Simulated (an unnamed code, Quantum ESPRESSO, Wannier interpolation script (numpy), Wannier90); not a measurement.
# Hf: intrinsic spin Hall effect, part 2 of 3

Aim: the intrinsic spin Hall conductivity of Hf and its change with filling.

Quantum ESPRESSO and Wannier90; PBEsol, plane waves, spinors with spin–orbit coupling; Wannier interpolation.

So far. Step 2 (SCF on spinors): The run, held to time reversal, converged; its Fermi energy lies at 14.45 eV on this program's zero.

## Step 7: Check of the interpolation

Level of this step: PBEsol plane-wave DFT on spinors with spin-orbit coupling, PseudoDojo norm-conserving fully relativistic potentials; Wannier interpolation (Wannier90).

Before any sum the model is held against the path.

File w.win:

```
(the same file with)
geninterp = true
```

Launch:

```bash
OMP_NUM_THREADS=1 postw90.x w > geninterp.out
```

What it wrote:

```text
[excerpt: banners, tables of k-points and intermediate centres left out]
                                    SYSTEM
                                    ------
                              Lattice Vectors (Ang)
                    a_1     3.196700   0.000000   0.000000
                    a_2    -1.598350   2.768423   0.000000
                    a_3     0.000000   0.000000   5.057800
                   Unit Cell Volume:      44.76062  (Ang^3)
                        Reciprocal-Space Vectors (Ang^-1)
                    b_1     1.965522   1.134795  -0.000000
                    b_2     0.000000   2.269590   0.000000
                    b_3     0.000000  -0.000000   1.242276
 *----------------------------------------------------------------------------*
 |   Site       Fractional Coordinate          Cartesian Coordinate (Ang)     |
 +----------------------------------------------------------------------------+
 | hf   1   0.33333   0.66667   0.25000   |   -0.00000   1.84562   1.26445    |
 | hf   2   0.66667   0.33333   0.75000   |    1.59835   0.92281   3.79335    |
 *----------------------------------------------------------------------------*
 *-------------------------------- POSTW90 -----------------------------------*
 |  Number of Wannier Functions               :                36             |
 |  Number of electrons per state             :                 1             |
 |  Scissor shift applied to conduction bands :             0.000             |
 |  Number of valence bands                   :       not defined             |
 |  Fermi energy (eV)                         :             0.000             |
 |  Output verbosity (1=low, 5=high)          :                 1             |
 |  Timing Level (1=low, 5=high)              :                 1             |
[... cut ...]
 *----------------------------------------------------------------------------*
 *----------------------------------------------------------------------------*
 *------------------------Generic Band Interpolation--------------------------*
 |  Compute Properties at given k-points      :                 T             |
 |  Calculate band gradients                  :                 F             |
 |  Write data into a single file             :                 T             |
 *----------------------------------------------------------------------------*
 *---------------------------------- K-MESH ----------------------------------*
 +----------------------------------------------------------------------------+
 |                    Distance to Nearest-Neighbour Shells                    |
 |                    ------------------------------------                    |
 |          Shell             Distance (Ang^-1)          Multiplicity         |
 |          -----             -----------------          ------------         |
 +----------------------------------------------------------------------------+
 | The b-vectors are chosen automatically                                     |
 | The following shells are used:                       1,  2                 |
 +----------------------------------------------------------------------------+
 |                        Shell   # Nearest-Neighbours                        |
 |                        -----   --------------------                        |
 |                          1               2                                 |
 |                          2               6                                 |
 +----------------------------------------------------------------------------+
 | Completeness relation is fully satisfied [Eq. (B1), PRB 56, 12847 (1997)]  |
 +----------------------------------------------------------------------------+
 |                  b_k Vectors (Ang^-1) and Weights (Ang^2)                  |
 |                  ----------------------------------------                  |
 |            No.         b_k(x)      b_k(y)      b_k(z)        w_b           |
 |            ---        --------------------------------     --------        |
 +----------------------------------------------------------------------------+
 |                           b_k Directions (Ang^-1)                          |
 |                           -----------------------                          |
 |            No.           x           y           z                         |
 |            ---        --------------------------------                     |
 +----------------------------------------------------------------------------+
 Reading restart information from file w.chk :
 written on   at 20:42:09 ... done
 *---------------------------------------------------------------------------*
 |                      Generic Band Interpolation routines                  |
 *---------------------------------------------------------------------------*
 |                                All done.                                  |
 *---------------------------------------------------------------------------*
 *===========================================================================*
 *===========================================================================*
 All done: postw90 exiting
```

Wannier model against the run's bands. The electronic bands at the labelled points (eV, zero at the Fermi level; # counts the bands kept):

```
  point     #5     #6     #7     #8    #9   #10   #11   #12
      Γ   0.59   0.59   0.98   0.98  1.36  1.36  1.40  1.40
halfway  -1.09  -1.09  -0.52  -0.52  0.72  0.72  1.37  1.37
      M  -2.24  -2.24  -0.84  -0.84  0.71  0.71  0.84  0.84
halfway  -2.15  -2.15  -1.15  -1.15  0.43  0.43  0.66  0.66
      K  -1.56  -1.56  -1.43  -1.43  0.30  0.30  0.41  0.41
halfway  -1.30  -1.30  -1.04  -1.04  0.61  0.61  0.87  0.87
      Γ   0.59   0.59   0.98   0.98  1.36  1.36  1.40  1.40
halfway   0.14   0.14   0.82   0.82  0.94  0.94  1.17  1.17
      A   0.05   0.05   0.05   0.05  0.92  0.92  0.92  0.92
halfway  -0.70  -0.70  -0.70  -0.70  0.52  0.52  0.52  0.52
      L  -0.99  -0.99  -0.99  -0.99  1.14  1.14  1.14  1.14
```

The same for DFT:

| point | #5 | #6 | #7 | #8 | #9 | #10 | #11 | #12 |
| --- | --- | --- | --- | --- | --- | --- | --- | --- |
| Γ | 0.59 | 0.59 | 0.98 | 0.98 | 1.36 | 1.36 | 1.40 | 1.40 |
| M | -2.24 | -2.24 | -0.81 | -0.81 | 0.72 | 0.72 | 0.83 | 0.83 |
| K | -1.64 | -1.64 | -1.47 | -1.47 | 0.29 | 0.29 | 0.39 | 0.39 |
| Γ | 0.59 | 0.59 | 0.98 | 0.98 | 1.36 | 1.36 | 1.40 | 1.40 |
| A | 0.13 | 0.13 | 0.13 | 0.13 | 0.91 | 0.91 | 0.91 | 0.91 |
| L | -0.99 | -0.99 | -0.99 | -0.99 | 1.10 | 1.10 | 1.10 | 1.10 |

Read from the output:

| Quantity | Value |
| --- | --- |
| miss along the path near the Fermi energy, r.m.s. | 0.0283 eV |
| miss along the path near the Fermi energy, largest | 0.1052 eV |

## Step 8: Sums over the zone

Now the model is summed over the zone. Several meshes show the convergence; the finer ones use the symmetry of the state to skip equivalent points.

A script takes Wannier90's subspace and gauge as they are, with no iterations of its own, and reads the exact spin matrices. Pairs of states closer than 0.02 eV are damped in the spin and orbital sums (the key broadening serves the optics alone). Meshes are rounded to multiples of the Wannier mesh, and the results are averaged over the point group, which imposes its zeros and equalities. The key l_leaves_out drops the listed p shells from the orbital operator. 

File berry.in:

```
seed = w
model = wannier90
reduce_mesh = true
fermi_energy = 14.45402
temperature = 300
threads = 2
electrons = 8
meshes = 25 25 15  50 50 30  75 75 45
outer_window = 6.88 49.23
frozen_window = 6.88 17.45
l_leaves_out = 2 5  # p shells of the metals
broadening = 0.2
```

Launch:

```bash
python berry.py berry.in
```

What it wrote:

```text
Wannier interpolation of Berry-phase quantities

 bands 74, functions 36, k-points 75 (5 5 3), neighbours 8
 states in the outer window: 68 to 72; frozen: 14 to 20
 subspace: Omega_I = 40.0018 A^2 [...]; least singular value of the projections 3.82e-02; [...]; share on the trial orbitals 0.9624
 total spread 67.7292 A^2
   n      centre (A)                     spread (A^2)
   1    0.0000    1.8456    1.2645     2.3221
   2    0.0000    1.8456    1.2645     2.3221
   3    0.0000    1.8456    1.2644     2.6937
   4    0.0000    1.8456    1.2644     2.6937
   5    0.0000    1.8732    1.2645     2.5997
   6    0.0000    1.8732    1.2645     2.5997
[...]
sums are averaged over 48 operations of the point group (24 with time reversal)
 Fermi level of the model for 8 electrons at 300 K: 14.4566 eV (+3 meV from the typed one)
 model ready after 6 s

 anomalous Hall conductivity at the Fermi level (S/cm)
   mesh            T = 0: yz          zx          xy    |  T: yz          zx          xy       seconds   points summed
   25   25   15          0.0         0.0         0.0  |         0.0         0.0         0.0      12.0      9375
   50   50   30          0.0         0.0         0.0  |         0.0         0.0         0.0       8.2      6300
   75   75   45          0.0         0.0         0.0  |         0.0         0.0         0.0      20.5     16200
 mesh 25 25 15: spin Hall z:xy x:yz y:zx    -396.4     -64.5     132.9; orbital    2651.7    5045.6    5365.4; Nernst   0.000   0.000   0.000
 mesh 50 50 30: spin Hall z:xy x:yz y:zx    -394.5     -82.4     130.9; orbital    2651.0    5029.6    5365.4; Nernst   0.000   0.000   0.000
 mesh 75 75 45: spin Hall z:xy x:yz y:zx    -396.0     -73.8     131.1; orbital    2650.6    5038.6    5367.2; Nernst   0.000   0.000   0.000
 largest part removed by the averaging on the shifted mesh 25 25 15 (noise of model and mesh): ahc 0, shc 1, ohc 4

 at the Fermi level, T = 300 K: states below 8.001, density of states 1.535 /eV a cell
[...]
plasma energies xx yy zz (eV):    3.918    3.918    4.082
[...]
spin Hall conductivity ((hbar/e) S/cm); rows current, columns field
   x         0.0        0.0        0.0
             0.0        0.0      -73.8
             0.0     -131.1        0.0
   y         0.0        0.0       73.8
             0.0        0.0        0.0
           131.1        0.0        0.0
   z         0.0     -396.0        0.0
           396.0        0.0        0.0
             0.0        0.0        0.0
 orbital (atom-centred) Hall conductivity ((hbar/e) S/cm); rows current, columns field
   x         0.0        0.0        0.0
             0.0        0.0     5038.6
             0.0    -5367.2        0.0
   y         0.0        0.0    -5038.6
             0.0        0.0        0.0
          5367.2        0.0        0.0
   z         0.0     2650.6        0.0
         -2650.6        0.0        0.0
             0.0        0.0        0.0
[...]
done after 47 s
```

The job ended after 47 s (2 threads; peak memory 0.42 GiB; 92 s of CPU time).

The model follows the run's bands within 1.5 eV of the Fermi energy to 28 meV r.m.s. and 105 meV at worst, inside the 50 and 400 meV that were set as limits.

On the meshes from coarse to fine the spin Hall component z:xy at 300 K reads -396, -394 and -396 (hbar/e) S/cm. The last step changes it by under 1 %, so at the Fermi energy the sum has settled for this model.

T = 300 K, mesh [75, 75, 45]. Spin Hall conductivity against shift of the Fermi energy, zero at the neutral filling; values in (hbar/e) S/cm:

```
shift of the Fermi energy (eV)   z:xy   x:yz   y:zx
                         -1.50    844    586    507
                         -1.35   1256    687    617
                         -1.20    781    464    420
                         -1.05    552    251    233
                         -0.95    514    175    183
                         -0.80    454   19.4    149
                         -0.65   53.7    164    208
                         -0.50  -36.4    590    622
                         -0.35   -197    357    376
                         -0.20   -523   96.8    135
                         -0.05   -495  -23.9    116
                          0.00   -396  -73.8    131
                          0.05   -268   -129    165
                          0.20    173   -284    336
                          0.35    297   -336    162
                          0.50   78.5   -398   -138
                          0.65   -164   -495   -386
                          0.80   -673   -667   -530
                          0.95  -1083   -913   -715
                          1.05  -1042  -1142  -1075
                          1.20  -1123  -1143  -1193
                          1.35  -1053  -1038  -1116
                          1.50   -781   -976   -896
```

Lorentzian half width 0.2 eV; sound only where both levels lie in the frozen window. Interband conductivity against photon energy:

```
photon energy (eV)  Re xx = Re yy (S/cm)  Re zz (S/cm)
            0.0000                  1511          2236
            0.2500                  1877          2564
            0.5000                  2266          4255
            0.7500                  3459          6868
            1.0000                  4705          6785
            1.2500                  5445          6277
            1.5000                  5487          7485
            1.7500                  5696          9377
            2.0000                  6439          8213
            2.2500                  7440          6474
            2.5000                  7289          5925
            2.7500                  7084          5937
            3.0000                  6853          5793
            3.2500                  6252          5730
            3.5000                  5729          5864
            3.7500                  5411          5801
            4.0000                  5222          5528
            4.2500                  5146          4955
            4.5000                  5074          4368
            4.7500                  4895          4013
            5.0000                  4622          4041
            5.2500                  4630          4322
            5.5000                  4863          4594
            5.7500                  5031          4680
            6.0000                  4940          4601
```

[end of part 2 of 3]

[Logs and program files are shortened in this print: banners, set-up blocks, solver, clock and traceback lines can be left out without a mark of their own.]

[Logs are printed without paths, hosts, clocks, repeated set-up lines and the standing remarks that a program may print on its own settings, such as how far it seeks lower states.]

[Hosts, paths, dates, database ids (printed as entryN), source tags and the programs' standing remarks are cut or masked in the printed files.]

[Where a cell is said to come from a database of computed structures, the database is the Materials Project.]

[Lattice constants of own cells that a recipe calls measured were typed without a cited source.]

[This study's Quantum ESPRESSO runs used version 7.5.]
